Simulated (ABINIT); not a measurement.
# A GW run on Ca2Sn (Fm-3m) in ABINIT, with inputs changed, part 2 of 3

Aim: change inputs of a GW run on Ca2Sn (Fm-3m) and see what moves.

ABINIT 10.8.3.22 (patched build); LDA and many-body steps on it, plane waves. Known limits of the many-body steps: not at the basis limit; exchange with frozen shells missing; mesh may overstate the screening; no spin-orbit coupling; coarse k mesh.

So far. Step 3 (Base): The gap on the mesh goes from 0.67 eV to 1.08 eV, a correction of +0.42 eV. Step 4 (No symmetry in the self-energy): Against G0W0 in ABINIT (2×2×2 mesh, 53 bands, screening to 87.1 eV, Godby-Needs plasmon pole), the gap moves by −0.001 eV.

## (6) Broadening of the poles

Level of this step: G0W0 on LDA, plane waves, norm-conserving pseudopotentials (ABINIT).

File run.abi:

```
acell 3*1.0 Angstrom
rprim 
  0.000000000000 3.780530860000 3.780530860000
  3.780530860000 0.000000000000 3.780530860000
  3.780530860000 3.780530860000 0.000000000000
ntypat 2
znucl 20 50
natom 3
typat 1 1 2
xred 
  0.750000000000 0.750000000000 0.750000000000
  0.250000000000 0.250000000000 0.250000000000
  0.000000000000 0.000000000000 0.000000000000
pp_dirpath "pseudos"
pseudos "Ca.upf, Sn.upf"
ecut 32
ngkpt 2 2 2
nshiftk 1
shiftk 0 0 0
kptopt 1
chksymbreak 0
istwfk *1
occopt 1
irdwfk 1
optdriver 4
nband 53
gwcalctyp 0
ecutsigx 32
symsigma 1
nkptgw 3
kptgw 
  0.5000000000 0.0000000000 0.0000000000
  0.5000000000 0.5000000000 0.0000000000
  0.0000000000 0.0000000000 0.0000000000
bdgw 
  16 20
  16 19
  15 20
ecuteps 3.2
irdscr 1
ppmodel 1
zcut 0.01 eV
indata_prefix "in"
outdata_prefix "out"
tmpdata_prefix "tmp"
```

Launch:

```sh
$ abinit run.abi > log
```

Output:

```text
.Version 10.8.3.22 of ABINIT. v10.8.2 released Aug 2026.

 Symmetries : space group Fm -3 m (#225); Bravais cF (face-center cubic)
[... echo of the input left out ...]
== DATASET  1 ==================================================================
-   mpi_nproc: 1, omp_nthreads: -1 (-1 if OMP is not activated)

--- !DatasetInfo
iteration_state: {dtset: 1, }
dimensions: {natom: 3, nkpt: 3, mband: 53, nsppol: 1, nspinor: 1, nspden: 1, mpw: 6346, }
cutoff_energies: {ecut:  32.0, pawecutdg:  -1.0, }
[...]
Minimum direct gap =   1.3505 [eV], located at k-point      :   0.5000  0.5000  0.0000
   Fundamental gap    =   1.0805 [eV], Top of valence bands at :   0.5000  0.0000  0.0000
                                       Bottom of conduction at :   0.5000  0.5000  0.0000

== END DATASET(S) ==============================================================
================================================================================

 -outvars: echo values of variables after computation  --------
           etotal      0.0000000000E+00
            nband          53
             nkpt           3
          spgroup         225
 [... the other variables as echoed above ...]

 Calculation completed.
```

It took 11 s on 1 MPI rank of Arm Neoverse V1, shared host; peak memory 0.3 GiB.

Numbers from this step:

```
G0W0 gap on the points computed              : 1.081 eV
starting gap on the mesh                     : 0.6653 eV
k of the valence top                         : 0.5, 0, 0
k of the conduction bottom                   : 0.5, 0.5, 0
least direct G0W0 gap on the computed points : 1.351 eV
```

Against G0W0 in ABINIT (2×2×2 mesh, 53 bands, screening to 87.1 eV, Godby-Needs plasmon pole), the gap moves by +0.000 eV.

## (7) Fewer bands in the self-energy

run.abi: that of step 6 with these lines changed.

```diff
@@ -25,3 +25,3 @@
 optdriver 4
-nband 53
+nband 27
 gwcalctyp 0
@@ -41,3 +41,2 @@
 ppmodel 1
-zcut 0.01 eV
 indata_prefix "in"
```

Launch:

```sh
$ abinit run.abi > log
```

Output:

```text
.Version 10.8.3.22 of ABINIT. v10.8.2 released Aug 2026.

 Symmetries : space group Fm -3 m (#225); Bravais cF (face-center cubic)
[... echo of the input left out ...]
== DATASET  1 ==================================================================
-   mpi_nproc: 1, omp_nthreads: -1 (-1 if OMP is not activated)

--- !DatasetInfo
iteration_state: {dtset: 1, }
dimensions: {natom: 3, nkpt: 3, mband: 27, nsppol: 1, nspinor: 1, nspden: 1, mpw: 6346, }
cutoff_energies: {ecut:  32.0, pawecutdg:  -1.0, }
electrons: {nelect:   3.40000000E+01, charge:   0.00000000E+00, occopt:   1.00000000E+00, tsmear:   1.00000000E-02, }

 SIGMA: Calculation of the GW corrections

 Based on a program developped by R.W. Godby, V. Olevano, G. Onida, and L. Reining.
 Incorporated in ABINIT by V. Olevano, G.-M. Rignanese, and M. Torrent.
.Using double precision arithmetic ; gwpc =  8

[... cell and pseudopotentials left out ...]
--------------------------------------------------------------------------------

 ==== K-mesh for the wavefunctions ====
 Number of points in the irreducible wedge :     3
[... list of points left out ...]
 Together with 48 symmetry operations and time-reversal symmetry
 yields     8 points in the full Brillouin Zone.

 ==== Q-mesh for screening function ====
 Number of points in the irreducible wedge :     3
[... list of points left out ...]
 Together with 48 symmetry operations and time-reversal symmetry
 yields     8 points in the full Brillouin Zone.

 vcoul_init : cutoff-mode = AUXILIARY_FUNCTION
 q-points for optical limit:   1
     1)      0.000010    0.000020    0.000030
 setmesh: FFT mesh size selected  =    54x   54x   54
          total number of points  =       157464

 Number of electrons calculated from density =   34.0000; Expected =   34.0000
[...]
Perturbative Calculation

--- !SelfEnergy_ee
iteration_state: {dtset: 1, }
kpoint     : [   0.500,    0.000,    0.000, ]
spin       : 1
KS_gap     :    2.255
QP_gap     :    3.099
Delta_QP_KS:    0.843
data: !SigmaeeData |
     Band     E0 <VxcDFT>   SigX SigC(E0)      Z dSigC/dE  Sig(E)    E-E0       E
       16   3.282 -10.538 -11.673   2.567   0.799  -0.252  -9.394   1.144   4.427
       17   3.282 -10.538 -11.673   2.567   0.799  -0.252  -9.394   1.144   4.427
       18   5.538  -9.433  -4.617  -2.340   0.803  -0.246  -7.446   1.988   7.525
[...]
--- !SelfEnergy_ee
iteration_state: {dtset: 1, }
kpoint     : [   0.500,    0.500,    0.000, ]
spin       : 1
KS_gap     :    0.705
QP_gap     :    1.125
Delta_QP_KS:    0.420
data: !SigmaeeData |
     Band     E0 <VxcDFT>   SigX SigC(E0)      Z dSigC/dE  Sig(E)    E-E0       E
[...]
--- !SelfEnergy_ee
iteration_state: {dtset: 1, }
kpoint     : [   0.000,    0.000,    0.000, ]
spin       : 1
KS_gap     :    1.806
QP_gap     :    2.415
Delta_QP_KS:    0.608
data: !SigmaeeData |
     Band     E0 <VxcDFT>   SigX SigC(E0)      Z dSigC/dE  Sig(E)    E-E0       E
[...]
19   5.102 -11.609  -5.633  -3.081   0.781  -0.281  -9.348   2.261   7.363
       20   5.102 -11.609  -5.633  -3.081   0.781  -0.281  -9.348   2.261   7.363

 New Fermi energy :        1.793912E-01 Ha ,    4.881482E+00 eV

 === QP Band Gaps ===
  >>>> For spin  1
   Minimum direct gap =   1.1255 [eV], located at k-point      :   0.5000  0.5000  0.0000
   Fundamental gap    =   0.9096 [eV], Top of valence bands at :   0.5000  0.0000  0.0000
                                       Bottom of conduction at :   0.5000  0.5000  0.0000

== END DATASET(S) ==============================================================
================================================================================

 -outvars: echo values of variables after computation  --------
           etotal      0.0000000000E+00
            nband          27
             nkpt           3
          spgroup         225
 [... the other variables as echoed above ...]

 Calculation completed.
```

The job ended after 8.2 s (1 MPI rank; peak memory 0.3 GiB).

Numbers from this step:

```yaml
g0w0_gap_on_the_points_computed: 0.9090 eV
starting_gap_on_the_mesh: 0.6653 eV
k_of_the_valence_top: 0.5, 0, 0
k_of_the_conduction_bottom: 0.5, 0.5, 0
z_at_the_valence_top: 0.799
z_at_the_conduction_bottom: 0.804
least_direct_g0w0_gap_on_the_computed_points: 1.125 eV
```

## (8) Exchange cutoff

run.abi: that of step 7 with these lines changed.

```diff
@@ -25,5 +25,5 @@
 optdriver 4
-nband 27
+nband 53
 gwcalctyp 0
-ecutsigx 32
+ecutsigx 9.6
 symsigma 1
```

Launch:

```sh
$ abinit run.abi > log
```

Output:

```text
.Version 10.8.3.22 of ABINIT. v10.8.2 released Aug 2026.

 Symmetries : space group Fm -3 m (#225); Bravais cF (face-center cubic)
[... echo of the input left out ...]
== DATASET  1 ==================================================================
-   mpi_nproc: 1, omp_nthreads: -1 (-1 if OMP is not activated)

--- !DatasetInfo
iteration_state: {dtset: 1, }
dimensions: {natom: 3, nkpt: 3, mband: 53, nsppol: 1, nspinor: 1, nspden: 1, mpw: 6346, }
cutoff_energies: {ecut:  32.0, pawecutdg:  -1.0, }
electrons: {nelect:   3.40000000E+01, charge:   0.00000000E+00, occopt:   1.00000000E+00, tsmear:   1.00000000E-02, }

 SIGMA: Calculation of the GW corrections

 Based on a program developped by R.W. Godby, V. Olevano, G. Onida, and L. Reining.
 Incorporated in ABINIT by V. Olevano, G.-M. Rignanese, and M. Torrent.
.Using double precision arithmetic ; gwpc =  8

[... cell and pseudopotentials left out ...]
--------------------------------------------------------------------------------

 ==== K-mesh for the wavefunctions ====
 Number of points in the irreducible wedge :     3
[... list of points left out ...]
 Together with 48 symmetry operations and time-reversal symmetry
 yields     8 points in the full Brillouin Zone.

 ==== Q-mesh for screening function ====
 Number of points in the irreducible wedge :     3
[... list of points left out ...]
 Together with 48 symmetry operations and time-reversal symmetry
 yields     8 points in the full Brillouin Zone.

 vcoul_init : cutoff-mode = AUXILIARY_FUNCTION
 q-points for optical limit:   1
     1)      0.000010    0.000020    0.000030
 setmesh: FFT mesh size selected  =    40x   40x   40
          total number of points  =        64000

 Number of electrons calculated from density =   34.0000; Expected =   34.0000
[...]
Perturbative Calculation

--- !SelfEnergy_ee
iteration_state: {dtset: 1, }
kpoint     : [   0.500,    0.000,    0.000, ]
spin       : 1
KS_gap     :    2.255
QP_gap     :    2.943
Delta_QP_KS:    0.688
data: !SigmaeeData |
     Band     E0 <VxcDFT>   SigX SigC(E0)      Z dSigC/dE  Sig(E)    E-E0       E
       16   3.282 -10.538 -11.619   1.524   0.774  -0.291 -10.195   0.343   3.625
       17   3.282 -10.538 -11.619   1.524   0.774  -0.291 -10.195   0.343   3.625
       18   5.538  -9.433  -4.548  -3.547   0.770  -0.299  -8.403   1.031   6.568
[...]
--- !SelfEnergy_ee
iteration_state: {dtset: 1, }
kpoint     : [   0.500,    0.500,    0.000, ]
spin       : 1
KS_gap     :    0.705
QP_gap     :    1.373
Delta_QP_KS:    0.667
data: !SigmaeeData |
     Band     E0 <VxcDFT>   SigX SigC(E0)      Z dSigC/dE  Sig(E)    E-E0       E
[...]
--- !SelfEnergy_ee
iteration_state: {dtset: 1, }
kpoint     : [   0.000,    0.000,    0.000, ]
spin       : 1
KS_gap     :    1.806
QP_gap     :    2.114
Delta_QP_KS:    0.308
data: !SigmaeeData |
     Band     E0 <VxcDFT>   SigX SigC(E0)      Z dSigC/dE  Sig(E)    E-E0       E
[...]
19   5.102 -11.609  -5.475  -3.933   0.760  -0.316  -9.936   1.673   6.775
       20   5.102 -11.609  -5.475  -3.933   0.760  -0.316  -9.936   1.673   6.775

 New Fermi energy :        1.533082E-01 Ha ,    4.171728E+00 eV

 === QP Band Gaps ===
  >>>> For spin  1
   Minimum direct gap =   1.3727 [eV], located at k-point      :   0.5000  0.5000  0.0000
   Fundamental gap    =   1.0925 [eV], Top of valence bands at :   0.5000  0.0000  0.0000
                                       Bottom of conduction at :   0.5000  0.5000  0.0000

== END DATASET(S) ==============================================================
================================================================================

 -outvars: echo values of variables after computation  --------
           etotal      0.0000000000E+00
            nband          53
             nkpt           3
          spgroup         225
 [... the other variables as echoed above ...]

 Calculation completed.
```

Wall time 9.3 s (1 MPI rank); peak memory 0.26 GiB.

Numbers from this step:

```
G0W0 gap on the points computed              : 1.093 eV
starting gap on the mesh                     : 0.6653 eV
k of the valence top                         : 0.5, 0, 0
k of the conduction bottom                   : 0.5, 0.5, 0
Z at the valence top                         : 0.774
Z at the conduction bottom                   : 0.782
least direct G0W0 gap on the computed points : 1.373 eV
```

## (9) More bands than the file holds

run.abi: that of step 8 with these lines changed.

```diff
@@ -25,5 +25,5 @@
 optdriver 4
-nband 53
+nband 159
 gwcalctyp 0
-ecutsigx 9.6
+ecutsigx 32
 symsigma 1
```

Launch:

```sh
$ abinit run.abi > log
```

Output:

```text
.Version 10.8.3.22 of ABINIT. v10.8.2 released Aug 2026.

 Symmetries : space group Fm -3 m (#225); Bravais cF (face-center cubic)
================================================================================
 Values of the parameters that define the memory need of the present run
     intxc =       0    ionmov =       0      iscf =       7    lmnmax =       6
     lnmax =       6     mgfft =      54  mpssoang =       3    mqgrid =    3001
     natom =       3  nloc_mem =       1    nspden =       1   nspinor =       1
    nsppol =       1      nsym =      48    n1xccc =    2501    ntypat =       2
    occopt =       1   xclevel =       1
-    mband =         159        mffmem =           1         mkmem =           3
       mpw =        6346          nfft =      157464          nkpt =           3
================================================================================
  Rough estimation (10% accuracy) of disk space for files :
================================================================================

--------------------------------------------------------------------------------
------------- Echo of variables that govern the present computation ------------
--------------------------------------------------------------------------------
 -outvars: echo values of preprocessed input variables --------
            acell      1.8897261259E+00  1.8897261259E+00  1.8897261259E+00 Bohr

             bdgw          16      20      16      19      15      20
      chksymbreak           0
             ecut      3.20000000E+01 Hartree
          ecuteps      3.20000000E+00 Hartree
         ecutsigx      3.20000000E+01 Hartree
          ecutwfn      3.20000000E+01 Hartree
-          fftalg         112
           irdscr           1
           irdwfk           1

[...]
cutoff_energies: {ecut:  32.0, pawecutdg:  -1.0, }
electrons: {nelect:   3.40000000E+01, charge:   0.00000000E+00, occopt:   1.00000000E+00, tsmear:   1.00000000E-02, }

 SIGMA: Calculation of the GW corrections

 Based on a program developped by R.W. Godby, V. Olevano, G. Onida, and L. Reining.
 Incorporated in ABINIT by V. Olevano, G.-M. Rignanese, and M. Torrent.
.Using double precision arithmetic ; gwpc =  8

 Real(R)+Recip(G) space primitive vectors, cartesian coordinates (Bohr,Bohr^-1):
 R(1)=  0.0000000  7.1441679  7.1441679  G(1)= -0.0699872  0.0699872  0.0699872
 R(2)=  7.1441679  0.0000000  7.1441679  G(2)=  0.0699872 -0.0699872  0.0699872
 R(3)=  7.1441679  7.1441679  0.0000000  G(3)=  0.0699872  0.0699872 -0.0699872
 Unit cell volume ucvol=  7.2926431E+02 bohr^3
 Angles (23,13,12)=  6.00000000E+01  6.00000000E+01  6.00000000E+01 degrees

--- Pseudopotential description ------------------------------------------------
- Ca Generated using ONCVPSP code by D. R. Hamann
- 20.00000  10.00000  180309                  znucl, zion, pspdat
12 -1012 2 -1 1724                            pspcod,pspxc,lmax,lloc,mmax
     nproj     2     2     2
  pspatm : epsatm=   12.51424511
         --- l  ekb(1:nproj) -->
[...]
pspatm: atomic psp has been read  and splines computed

- Sn Generated using ONCVPSP code by D. R. Hamann
- 50.00000  14.00000  180309                  znucl, zion, pspdat
12 -1012 2 -1 1608                            pspcod,pspxc,lmax,lloc,mmax
     nproj     2     2     2
  pspatm : epsatm=   32.48077459
         --- l  ekb(1:nproj) -->
[...]
1    4.170292    0.735731
             2   -5.321066   -1.534781
 pspatm: atomic psp has been read  and splines computed

   1.95531500E+03                                ecore*ucvol(ha*bohr**3)
--------------------------------------------------------------------------------

--- !ERROR
message: |
    Number of bands stored WFK file is less than required.
    WFK mband: 57, self-energy nband: 159

--- from the log ---
Number of bands stored WFK file is less than required.
    WFK mband: 57, self-energy nband: 159
```

Wall time 1.8 s (1 MPI rank); peak memory 0.05 GiB.

The run stopped with an error after 1.8 s.

The program's words: Number of bands stored WFK file is less than required. WFK mband: 57, self-energy nband: 159

The fault put into this input: more bands than the file holds.

[end of part 2 of 3]

[Paths, hosts, dates, memory and timing lines, banners, echoed tables and standing remarks are left out of the program output.]

[Logs are printed without paths, hosts, clocks, repeated set-up lines and the standing remarks that a program may print on its own settings, such as how far it seeks lower states.]

[Runs of the session that timed out or met a known fault of the program may be left out.]

[Hosts, paths, dates, database ids (printed as entryN), source tags and the programs' standing remarks are cut or masked in the printed files.]

[G0W0 gaps are taken among the corrected bands and points alone; a level outside them can change the order at an edge.]

[Where the unnamed code stands beside ABINIT at settings called matched, ABINIT's density can come from a denser mesh and the files from another edition; pairs whose starting gaps differed by over 0.03 eV were left out, so agreement reads better than it is.]
